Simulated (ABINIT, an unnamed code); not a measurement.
Two runs on NaHO (R3m).

```
Na H O
1.0
     1.90565    1.10023    2.54051
    -1.90565    1.10023    2.54051
     0.00000   -2.20046    2.54051
Na H O
1 1 1
Direct
  0.01403 0.01403 0.01403
  0.61331 0.61331 0.61331
  0.48587 0.48587 0.48587
```

The cell and positions are those that the Materials Project relaxed with its own functionals (PBE, PBE+U or r2SCAN), kept fixed.

The first (ABINIT, G0W0 on LDA, norm-conserving files, 4×4×4 mesh, 29 bands, screening to 114.3 eV, Godby-Needs plasmon pole) moved the gap on the mesh from 3.07 eV to 5.98 eV.

What gap does the second give (ABINIT, G0W0 on LDA, norm-conserving files, 4×4×4 mesh, 29 bands, screening to 114.3 eV, Engel-Farid plasmon pole)?

5.96 eV, that is −0.02 eV from the first. These two treatments agree here; that need not hold for other pole counts or grids.

In the G0W0 run levels were corrected at 1 k point alone, so a gap called «on the mesh» is the least over those, and an edge elsewhere would be missed.

The 4×4×4 mesh is coarse for this cell, which bears on the long-range parts of exchange and screening.

Measured cost of this study's runs, whether or not they are used above (ABINIT, LDA, NaHO, 3 atoms, cutoff 38 Ha), all on 1 thread of Arm Neoverse N1, shared host:

| run | k-mesh | bands | screening cutoff | frequencies | runs | wall time |
| --- | --- | --- | --- | --- | --- | --- |
| SCF | 6×6×6 | – | – | – | 1 | 50 s |
| states at fixed density | 4×4×4 | 63 | – | – | 1 | 60 s |
| screening | 4×4×4 | 29 | 4.2 Ha | plasmon pole | 1 | 32 s |
| G0W0 self-energy | 4×4×4 | 29 | 4.2 Ha | plasmon pole | 2 | 4.3 to 5.2 s each |

Each time is that of one step. Some steps read the files of earlier runs, which need not all be listed here.

[Paths, hosts, dates, memory and timing lines, banners, echoed tables and standing remarks are left out of the program output.]

[Logs are printed without paths, hosts, clocks, repeated set-up lines and the standing remarks that a program may print on its own settings, such as how far it seeks lower states.]

[Runs of the session that timed out or met a known fault of the program may be left out.]

[Hosts, paths, dates, database ids (printed as entryN), source tags and the programs' standing remarks are cut or masked in the printed files.]

[G0W0 gaps are taken among the corrected bands and points alone; a level outside them can change the order at an edge.]

[Where the unnamed code stands beside ABINIT at settings called matched, ABINIT's density can come from a denser mesh and the files from another edition; pairs whose starting gaps differed by over 0.03 eV were left out, so agreement reads better than it is.]
